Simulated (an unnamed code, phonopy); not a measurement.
# Aluminum: static energy against volume, fitted and tested on a withheld row

System: Aluminum, 1 Al in the cell, space group Fm-3m. From the study “Grüneisen parameters and expansion of Al (Aluminum, Fm-3m)”.

Method: DFT PBEsol, scalar-relativistic, plane waves, PAW (unnamed code). Settings shared by all rows: cutoff 420 eV.

Computed values, one withheld:

| volume (Å³/atom) | static energy (meV/atom) |
| --- | --- |
| 15.681 | 3.88 |
| 15.924 | 0.94 |
| 16.166 | 0.00 |
| 16.409 | 0.89 |
| 16.651 | 3.46 |
| 16.974 | ? |

Choose a law, fit it, and give the withheld static energy (volume = 16.974 Å³/atom).

**Law.** Energy against volume follows the Birch–Murnaghan form, which is a polynomial in the Eulerian strain: second order (which fixes B′ at 4), a parabola in t = (V/16.409)^(−2/3) − 1. In symbols, E = c0 + c1 t + c2 t², with static energy in meV/atom.

**Fit.** Least squares on 5 rows gives c0 = 0.88446, c1 = -178.292 and c2 = 8976.54.

| volume (Å³/atom) | t | computed | fit | computed − fit |
| --- | --- | --- | --- | --- |
| 15.681 | 0.030716 | 3.88 | 3.877 | 0.003 |
| 15.924 | 0.020203 | 0.94 | 0.946 | -0.006 |
| 16.166 | 0.0099961 | 0.00 | -0.001 | 0.001 |
| 16.409 | 0 | 0.89 | 0.884 | 0.006 |
| 16.651 | -0.0097127 | 3.46 | 3.463 | -0.003 |

The slope vanishes at t = 0.009931, so the minimum lies at V = 16.409 × (1 + t)^(−3/2) = 16.17 Å³/atom. There B = V d²E/dV² = (4/9)(1 + t)² (d²E/dt²) / V = 80.7 GPa.

**Prediction.** At volume = 16.974 Å³/atom, t = -0.022316, so the law predicts 9.333 meV/atom. The computed value is 9.28 meV/atom, 0.053 below the prediction. The row lies beyond the fitted rows, so this is an extrapolation. The miss is 13 times the rms residual of the fit, 0.004.

Measured cost of this study's runs, whether or not they are used above (unnamed code, PBEsol, Al, 1 atom, cutoff 420 eV), all on 4 threads of Arm Neoverse V2, shared host:

| run | k-mesh | q-mesh | runs | wall time |
| --- | --- | --- | --- | --- |
| SCF | 8×8×8 | – | 1 | 0.18 s |
| cell relaxation | 18×18×18 | – | 1 | 1.4 s |
| cell relaxation | 20×20×20 | – | 1 | 1.3 s |
| DFPT phonons | 20×20×20 | 4×4×4 | 6 | 35 to 37 s each |
| SCF | 20×20×20 | – | 5 | 0.4 to 0.53 s each |

[Hosts, paths, dates, database ids (printed as entryN), source tags and the programs' standing remarks are cut or masked in the printed files.]

[A step with changed settings may run another functional than the one named; its input shows which.]
